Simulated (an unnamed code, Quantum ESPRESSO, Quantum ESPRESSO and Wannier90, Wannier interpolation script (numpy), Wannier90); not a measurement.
# Spin Hall response of ZrAl

Aim: the intrinsic spin Hall conductivity of ZrAl and its change with filling.

Main program and level: Quantum ESPRESSO and Wannier90; PBE, plane waves, spinors with spin–orbit coupling; Wannier interpolation.

## 1. The starting structure

The structure is orthorhombic, space group Cmcm (No. 63). Conventional cell: a = 3.379 Å, b = 10.896 Å, c = 4.263 Å, α = 90.00°, β = 90.00°, γ = 90.00°. Zr has 7 Al at 2.88 to 3.03 Å nearest. Al has 2 Al at 2.64 Å and 7 Zr at 2.88 to 3.03 Å nearest. Farther neighbours are not listed.

As a file:

```cif
data_structure
_symmetry_space_group_name_H-M 'Cmcm'
_symmetry_Int_Tables_number 63
_cell_length_a 3.3787
_cell_length_b 10.8957
_cell_length_c 4.2631
_cell_angle_alpha 90.000
_cell_angle_beta 90.000
_cell_angle_gamma 90.000
_cell_volume 156.94
loop_
_atom_site_label
_atom_site_type_symbol
_atom_site_symmetry_multiplicity
_atom_site_Wyckoff_symbol
_atom_site_fract_x
_atom_site_fract_y
_atom_site_fract_z
_atom_site_occupancy
Zr1 Zr 4 c 0.00000 0.84068 0.75000 1
Al1 Al 4 c 0.00000 0.57128 0.75000 1
```

The cell is taken from the Materials Project. The cell comes from a database of computed structures and need not be a phase that has been made.

## 2. SCF on spinors

A spin Hall current needs spin–orbit coupling here, so the states are spinors from the start. The run fixes the density and the energy scale for the windows of the Wannier step.

scf.in reads:

```
&control
  calculation = 'scf', prefix = 'w', outdir = './tmp', pseudo_dir = './pseudo'
/
&system
  ibrav = 0, nat = 4, ntyp = 2
  ecutwfc = 50
  occupations = 'smearing', smearing = 'fd', degauss = 0.003675
  nbnd = 71
  noncolin = .true., lspinorb = .true.
/
&electrons
  conv_thr = 1e-09, mixing_beta = 0.4, mixing_mode = 'plain', electron_maxstep = 100
/
CELL_PARAMETERS angstrom
 1.68933911 -5.44783549 0.00000000
 1.68933911 5.44783549 0.00000000
 0.00000000 0.00000000 4.26310547
ATOMIC_SPECIES
 Zr 1.0 Zr.upf
 Al 1.0 Al.upf
ATOMIC_POSITIONS crystal
 Zr 0.15932134 0.84067866 0.75000000
 Zr 0.84067866 0.15932134 0.25000000
 Al 0.42872252 0.57127748 0.75000000
 Al 0.57127748 0.42872252 0.25000000
K_POINTS automatic
 5 5 4 0 0 0
```

Started as:

```
$ OMP_NUM_THREADS=1 mpirun -n 4 pw.x -nk 4 -in scf.in > scf.out
```

Output:

```text
[excerpt: banner, timings and solver notes left out]
Program PWSCF v.7.5 starts
     bravais-lattice index     =            0
     lattice parameter (alat)  =      10.7785  a.u.
     unit-cell volume          =     529.5336 (a.u.)^3
     number of atoms/cell      =            4
     number of atomic types    =            2
     number of electrons       =        30.00
     number of Kohn-Sham states=           71
     kinetic-energy cutoff     =      50.0000  Ry
     charge density cutoff     =     200.0000  Ry
     scf convergence threshold =      1.0E-09
     mixing beta               =       0.4000
     number of iterations used =            8  plain     mixing
     Exchange-correlation= PBE
                           (   1   4   3   4   0   0   0)
     Non magnetic calculation with spin-orbit
     celldm(1)=  10.778528  celldm(2)=   0.000000  celldm(3)=   0.000000
     celldm(4)=   0.000000  celldm(5)=   0.000000  celldm(6)=   0.000000
     crystal axes: (cart. coord. in units of alat)
               a(1) = (   0.296180  -0.955132   0.000000 )
               a(2) = (   0.296180   0.955132   0.000000 )
               a(3) = (   0.000000   0.000000   0.747421 )
     reciprocal axes: (cart. coord. in units 2 pi/alat)
               b(1) = (  1.688161 -0.523488  0.000000 )
               b(2) = (  1.688161  0.523488 -0.000000 )
               b(3) = ( -0.000000  0.000000  1.337933 )
     PseudoPot. # 1 for Zr read from file:
     ./pseudo/Zr.upf
     Pseudo is Norm-conserving + core correction, Zval = 12.0
     Generated using ONCVPSP code by D. R. Hamann
     PseudoPot. # 2 for Al read from file:
     ./pseudo/Al.upf
     Pseudo is Norm-conserving + core correction, Zval =  3.0
     Generated using ONCVPSP code by D. R. Hamann
     atomic species   valence    mass     pseudopotential
     Zr               12.00     1.00000     Zr( 1.00)
     Al                3.00     1.00000     Al( 1.00)
      8 Sym. Ops., with inversion, found ( 4 have fractional translation)
   Cartesian axes
     site n.     atom                  positions (alat units)
         1        Zr     tau(   1) = (   0.2961804   0.6507862   0.5605660  )
         2        Zr     tau(   2) = (   0.2961804  -0.6507862   0.1868553  )
         3        Al     tau(   3) = (   0.2961804   0.1361588   0.5605660  )
         4        Al     tau(   4) = (   0.2961804  -0.1361588   0.1868553  )
     number of k points=    27  Fermi-Dirac smearing, width (Ry)=  0.0037
                       cart. coord. in units 2pi/alat
[... cut ...]
    20.4097  20.4097  22.1448  22.1448  23.4947  23.4947  23.6588  23.6588
    24.2971  24.2971  24.3226  24.3226  25.2952  25.2956  25.5228
          k =-0.0000-0.4188 0.3345 (  3155 PWs)   bands (ev):
   -37.3832 -37.3832 -37.3483 -37.3483 -16.6307 -16.6307 -16.5319 -16.5319
   -14.9762 -14.9762 -14.8665 -14.8665 -14.7241 -14.7241 -14.6457 -14.6457
     4.0046   4.0046   6.3076   6.3076   7.4239   7.4239   9.1818   9.1818
     9.9195   9.9195  11.6633  11.6633  12.1226  12.1226  12.3899  12.3899
    12.7335  12.7335  12.8689  12.8689  13.2850  13.2850  13.4816  13.4816
    14.3839  14.3839  14.5877  14.5877  17.1839  17.1839  17.6543  17.6543
    18.1283  18.1283  19.0451  19.0451  19.7040  19.7040  20.2262  20.2262
    21.3171  21.3171  21.7711  21.7711  22.3211  22.3211  23.1479  23.1479
    24.1924  24.1925  24.6456  24.6457  25.0109  25.0112  25.5008
          k =-0.0000-0.4188-0.6690 (  3170 PWs)   bands (ev):
   -37.3652 -37.3652 -37.3652 -37.3652 -16.5903 -16.5903 -16.5903 -16.5903
   -14.9353 -14.9353 -14.9353 -14.9353 -14.6766 -14.6766 -14.6766 -14.6766
     5.3255   5.3255   5.3255   5.3255   7.9894   7.9894   7.9894   7.9894
    10.8250  10.8250  10.8250  10.8250  12.3358  12.3358  12.3358  12.3358
    12.6243  12.6243  12.6243  12.6243  13.4645  13.4645  13.4645  13.4645
    13.7478  13.7478  13.7478  13.7478  18.2560  18.2560  18.2560  18.2560
    19.6261  19.6261  19.6261  19.6261  20.1809  20.1809  20.1809  20.1809
    21.2408  21.2408  21.2408  21.2408  22.9301  22.9301  22.9301  22.9301
    23.8156  23.8156  23.8156  23.8156  24.2969  24.2969  24.2969
     the Fermi energy is    11.0754 ev
!    total energy              =    -211.88163198 Ry
     estimated scf accuracy    <          2.2E-10 Ry
     smearing contrib. (-TS)   =      -0.00248126 Ry
     internal energy E=F+TS    =    -211.87915072 Ry
     The total energy is F=E-TS. E is the sum of the following terms:
     one-electron contribution =     -52.28671950 Ry
     hartree contribution      =      37.03520570 Ry
     xc contribution           =     -44.44545286 Ry
     ewald contribution        =    -152.18218405 Ry
     convergence has been achieved in   9 iterations
     XML data file, charge density, pseudopotentials, collected wavefunctions
     Called by init_run:
     Called by electrons:
     Called by c_bands:
     Called by *egterg:
     Called by h_psi:
                                        0.00s GPU  (     310 calls)
     General routines
     Parallel routines
=------------------------------------------------------------------------------=
   JOB DONE.
=------------------------------------------------------------------------------=
=------------------------------------------------------------------------------=
   JOB DONE.
=------------------------------------------------------------------------------=
```

Wall time 2.4 min (4 MPI ranks of Arm Neoverse N1, shared host); 9.6 min of CPU time.

Read from the output:

```yaml
fermi_energy: 11.08 eV
```

The run, held to time reversal, converged; its Fermi energy lies at 11.08 eV on this program's zero.

## 3. Reference path

A path that lies mostly off the mesh serves as the test of the interpolation.

bands.in reads:

```
&control
  calculation = 'bands', prefix = 'w', outdir = './tmp', pseudo_dir = './pseudo', verbosity = 'low'
/
&system
  ibrav = 0, nat = 4, ntyp = 2
  ecutwfc = 50
  occupations = 'smearing', smearing = 'fd', degauss = 0.003675
  nbnd = 71
  noncolin = .true., lspinorb = .true.
/
&electrons
  conv_thr = 1e-09, mixing_beta = 0.4, mixing_mode = 'plain', electron_maxstep = 100, diago_full_acc = .true.
/
CELL_PARAMETERS angstrom
 1.68933911 -5.44783549 0.00000000
 1.68933911 5.44783549 0.00000000
 0.00000000 0.00000000 4.26310547
ATOMIC_SPECIES
 Zr 1.0 Zr.upf
 Al 1.0 Al.upf
ATOMIC_POSITIONS crystal
 Zr 0.15932134 0.84067866 0.75000000
 Zr 0.84067866 0.15932134 0.25000000
 Al 0.42872252 0.57127748 0.75000000
 Al 0.57127748 0.42872252 0.25000000
K_POINTS crystal_b
6
 0.00000000 0.00000000 0.00000000 10
 -0.50000000 0.50000000 0.00000000 10
 -0.27403952 0.72596048 0.00000000 10
 0.27403952 0.27403952 0.00000000 10
 0.00000000 0.00000000 0.00000000 10
 0.00000000 0.00000000 0.50000000 10
```

Started as:

```
$ OMP_NUM_THREADS=1 mpirun -n 4 pw.x -nk 4 -in bands.in > bands.out
```

Output:

```text
[excerpt: banner, timings and solver notes left out]
[banner, memory and clock lines left out]
     bravais-lattice index     =            0
     lattice parameter (alat)  =      10.7785  a.u.
     unit-cell volume          =     529.5336 (a.u.)^3
     number of atoms/cell      =            4
     number of atomic types    =            2
     number of electrons       =        30.00
     number of Kohn-Sham states=           71
     kinetic-energy cutoff     =      50.0000  Ry
     charge density cutoff     =     200.0000  Ry
     Exchange-correlation= PBE
[...]
4.9628   4.9628   4.9628   4.9628   8.9481   8.9481   8.9481   8.9481
    10.2089  10.2089  10.2089  10.2089  11.8781  11.8781  11.8781  11.8781
    12.9028  12.9028  12.9028  12.9028  13.8795  13.8795  13.8795  13.8795
    14.6792  14.6792  14.6792  14.6792  17.7161  17.7161  17.7161  17.7161
    18.0932  18.0932  18.0932  18.0932  19.1061  19.1061  19.1061  19.1061
    22.3374  22.3374  22.3374  22.3374  22.9830  22.9830  22.9830  22.9830
    23.8807  23.8807  23.8807  23.8807  24.9574  24.9574  24.9574
     XML data file, pseudopotentials, collected wavefunctions
                                        0.00s GPU  (     782 calls)
                                        0.00s GPU  (     782 calls)
```

Run time: 4.4 min. Hardware: 4 MPI ranks; 17 min of CPU time.

## 4. States on the Wannier mesh

This interface needs every point of a uniform mesh, without symmetry, and many empty states for the outer window.

nscf.in reads:

```
&control
  calculation = 'nscf', prefix = 'w', outdir = './tmp', pseudo_dir = './pseudo', verbosity = 'low'
/
&system
  ibrav = 0, nat = 4, ntyp = 2
  ecutwfc = 50
  occupations = 'smearing', smearing = 'fd', degauss = 0.003675
  nbnd = 122
  noncolin = .true., lspinorb = .true.
  nosym = .true., noinv = .true.
/
&electrons
  conv_thr = 1e-09, mixing_beta = 0.4, mixing_mode = 'plain', electron_maxstep = 100, diago_full_acc = .true.
/
CELL_PARAMETERS angstrom
 1.68933911 -5.44783549 0.00000000
 1.68933911 5.44783549 0.00000000
 0.00000000 0.00000000 4.26310547
ATOMIC_SPECIES
 Zr 1.0 Zr.upf
 Al 1.0 Al.upf
ATOMIC_POSITIONS crystal
 Zr 0.15932134 0.84067866 0.75000000
 Zr 0.84067866 0.15932134 0.25000000
 Al 0.42872252 0.57127748 0.75000000
 Al 0.57127748 0.42872252 0.25000000
K_POINTS crystal
48
 0.0000000000 0.0000000000 0.0000000000 0.02083333
 0.0000000000 0.0000000000 0.3333333333 0.02083333
 0.0000000000 0.0000000000 0.6666666667 0.02083333
 ... (the rest of the uniform mesh)
```

Started as:

```
$ OMP_NUM_THREADS=1 mpirun -n 4 pw.x -nk 4 -in nscf.in > nscf.out
```

Output:

```text
[excerpt: banner, timings and solver notes left out]
[banner, memory and clock lines left out]
     bravais-lattice index     =            0
     lattice parameter (alat)  =      10.7785  a.u.
     unit-cell volume          =     529.5336 (a.u.)^3
     number of atoms/cell      =            4
     number of atomic types    =            2
     number of electrons       =        30.00
     number of Kohn-Sham states=          122
     kinetic-energy cutoff     =      50.0000  Ry
     charge density cutoff     =     200.0000  Ry
[...]
33.0510  33.0510  33.2284  33.2284  33.9963  33.9963  34.1767  34.1767
    35.0295  35.0295  35.1610  35.1610  35.7590  35.7590  36.3626  36.3626
    37.3027  37.3027  37.5250  37.5250  38.0887  38.0887  38.1416  38.1416
    38.7688  38.7688  40.0175  40.0175  40.2596  40.2596  40.7678  40.7678
    41.4388  41.4388
     the Fermi energy is    11.0588 ev
     (compare with:    11.0754 eV, computed in scf)
     XML data file, pseudopotentials, collected wavefunctions
                                        0.00s GPU  (     684 calls)
                                        0.00s GPU  (     684 calls)
```

Wall time 8.1 min (4 MPI ranks).

## 5. Overlaps, projections and spin matrices

Overlaps between neighbouring points give spreads and the position operator; the spin matrices serve the spin current.

pw2wan.in reads:

```
&inputpp
  outdir = './tmp', prefix = 'w', seedname = 'w'
  write_mmn = .true., write_amn = .true., write_spn = .true., spn_formatted = .true.
/
```

Started as:

```
$ OMP_NUM_THREADS=1 mpirun -n 4 pw2wannier90.x -in pw2wan.in > pw2wannier90.out
```

Output:

```text
[excerpt: banner, timings and solver notes left out]
[banner, memory and clock lines left out]
     Reading nscf_save data
     ./tmp/w.save/
     IMPORTANT: XC functional enforced from input :
     Exchange-correlation= PBE
                           (   1   4   3   4   0   0   0)
     Any further DFT definition will be discarded
     Please, verify this is what you really want
     Reading collected, re-writing distributed wavefunctions
      Spin CASE ( non-collinear )
  Wannier mode is: standalone
  -----------------
  *** Reading nnkp
  -----------------
[...]
0.296180    0.650789    0.560566  1  1  1    1.000000
[... cut ...]
  *** Compute  A projections
  Number of local k points =       48
  AMN calculated
  ---------------
  *** Compute  M
  ---------------
  Number of local k points =       48
  MMN calculated
  ------------------
  *** Compute  Spin
  ------------------
  Number of local k points =       48
  SPIN calculated
  *** Orbital terms are not computed
  *** SHC terms are not computed
  ----------------
  *** Write bands
  ----------------
  *** Plot info is not printed
  *** Parity info is not printed
  ------------
  *** Stop pp
  ------------
     Internal routines:
     Internal routines:
```

Wall time 72 s (4 MPI ranks).

## 6. Wannier90

The subspace is chosen for smoothness across the zone with the frozen states kept; with no localisation steps the functions are the projections of the trial orbitals on that subspace.

w.win reads:

```
num_wann = 52
num_bands = 106
exclude_bands = 1-16
dis_win_max = 40.3
dis_froz_max = 13.08
dis_num_iter = 40
dis_conv_tol = 1e-7
dis_mix_ratio = 0.8
num_iter = 0
conv_tol = 1e-6
conv_window = 4
num_print_cycles = 50
guiding_centres = true
spinors = true
spn_formatted = true
write_u_matrices = true
begin projections
f=0.159321,0.840679,0.750000:s;p;d
f=0.840679,0.159321,0.250000:s;p;d
f=0.428723,0.571277,0.750000:s;p
f=0.571277,0.428723,0.250000:s;p
end projections
begin unit_cell_cart
ang
 1.68933911 -5.44783549 0.00000000
 1.68933911 5.44783549 0.00000000
 0.00000000 0.00000000 4.26310547
end unit_cell_cart
begin atoms_frac
Zr 0.15932134 0.84067866 0.75000000
Zr 0.84067866 0.15932134 0.25000000
Al 0.42872252 0.57127748 0.75000000
Al 0.57127748 0.42872252 0.25000000
end atoms_frac
mp_grid = 4 4 3
begin kpoints
 0.0000000000 0.0000000000 0.0000000000
 0.0000000000 0.0000000000 0.3333333333
 0.0000000000 0.0000000000 0.6666666667
 ... (the rest of the uniform mesh)
end kpoints
```

Started as:

```
$ OMP_NUM_THREADS=1 mpirun -n 4 wannier90.x w > wannier90.out
```

Output:

```text
[excerpt: banners, tables of k-points and intermediate centres left out]
                                    SYSTEM
                                    ------
                              Lattice Vectors (Ang)
                    a_1     1.689339  -5.447835   0.000000
                    a_2     1.689339   5.447835   0.000000
                    a_3     0.000000   0.000000   4.263105
                   Unit Cell Volume:      78.46878  (Ang^3)
                        Reciprocal-Space Vectors (Ang^-1)
                    b_1     1.859658  -0.576668   0.000000
                    b_2     1.859658   0.576668  -0.000000
                    b_3    -0.000000   0.000000   1.473852
 *----------------------------------------------------------------------------*
 |   Site       Fractional Coordinate          Cartesian Coordinate (Ang)     |
 +----------------------------------------------------------------------------+
 | zr   1   0.15932   0.84068   0.75000   |    1.68934   3.71192   3.19733    |
 | zr   2   0.84068   0.15932   0.25000   |    1.68934  -3.71192   1.06578    |
 | al   1   0.42872   0.57128   0.75000   |    1.68934   0.77662   3.19733    |
 | al   2   0.57128   0.42872   0.25000   |    1.68934  -0.77662   1.06578    |
 *----------------------------------------------------------------------------*
[... cut ...]
  WF centre and spread   34  (  1.689339, -3.749289,  1.065776 )     1.45578015
  WF centre and spread   35  (  1.689339, -3.732074,  1.065776 )     1.46360049
  WF centre and spread   36  (  1.689339, -3.732074,  1.065776 )     1.46360049
  WF centre and spread   37  (  1.689339,  0.773742,  3.197329 )     1.50333580
  WF centre and spread   38  (  1.689339,  0.773742,  3.197329 )     1.50333580
  WF centre and spread   39  (  1.689339,  0.691001,  3.197329 )     1.61276074
  WF centre and spread   40  (  1.689339,  0.691001,  3.197329 )     1.61276074
  WF centre and spread   41  (  1.689339,  0.755521,  3.197329 )     1.63232117
  WF centre and spread   42  (  1.689339,  0.755521,  3.197329 )     1.63232117
  WF centre and spread   43  (  1.689339,  0.781137,  3.197329 )     1.65200531
  WF centre and spread   44  (  1.689339,  0.781137,  3.197329 )     1.65200531
  WF centre and spread   45  (  1.689339, -0.773742,  1.065776 )     1.50333580
  WF centre and spread   46  (  1.689339, -0.773742,  1.065776 )     1.50333580
  WF centre and spread   47  (  1.689339, -0.691001,  1.065776 )     1.61276074
  WF centre and spread   48  (  1.689339, -0.691001,  1.065776 )     1.61276074
  WF centre and spread   49  (  1.689339, -0.755521,  1.065776 )     1.63232117
  WF centre and spread   50  (  1.689339, -0.755521,  1.065776 )     1.63232117
  WF centre and spread   51  (  1.689339, -0.781137,  1.065776 )     1.65200531
  WF centre and spread   52  (  1.689339, -0.781137,  1.065776 )     1.65200531
  Sum of centres and spreads ( 87.845634, -0.000000,110.840742 )   101.46460108
         Spreads (Ang^2)       Omega I      =    59.941493036
        ================       Omega D      =     0.021127981
                               Omega OD     =    41.501980120
    Final Spread (Ang^2)       Omega Total  =   101.464601137
 Writing checkpoint file w.chk... done
 *---------------------------------------------------------------------------*
 |                               PLOTTING                                    |
 *---------------------------------------------------------------------------*
 *===========================================================================*
 *===========================================================================*
 All done: wannier90 exiting
```

Wannier90's subspace iteration was stopped at its cap, which is common practice; the check of the interpolation is the first test of the model.

Numbers from this step:

- gauge-invariant spread: 59.94 Å²
- diagonal spread: 0.02113 Å²
- off-diagonal spread: 41.50 Å²
- total spread: 101.5 Å²

[end of part 1 of 2]

[Logs and program files are shortened in this print: banners, set-up blocks, solver, clock and traceback lines can be left out without a mark of their own.]

[Logs are printed without paths, hosts, clocks, repeated set-up lines and the standing remarks that a program may print on its own settings, such as how far it seeks lower states.]

[Hosts, paths, dates, database ids (printed as entryN), source tags and the programs' standing remarks are cut or masked in the printed files.]

[Where a cell is said to come from a database of computed structures, the database is the Materials Project.]

[Lattice constants of own cells that a recipe calls measured were typed without a cited source.]
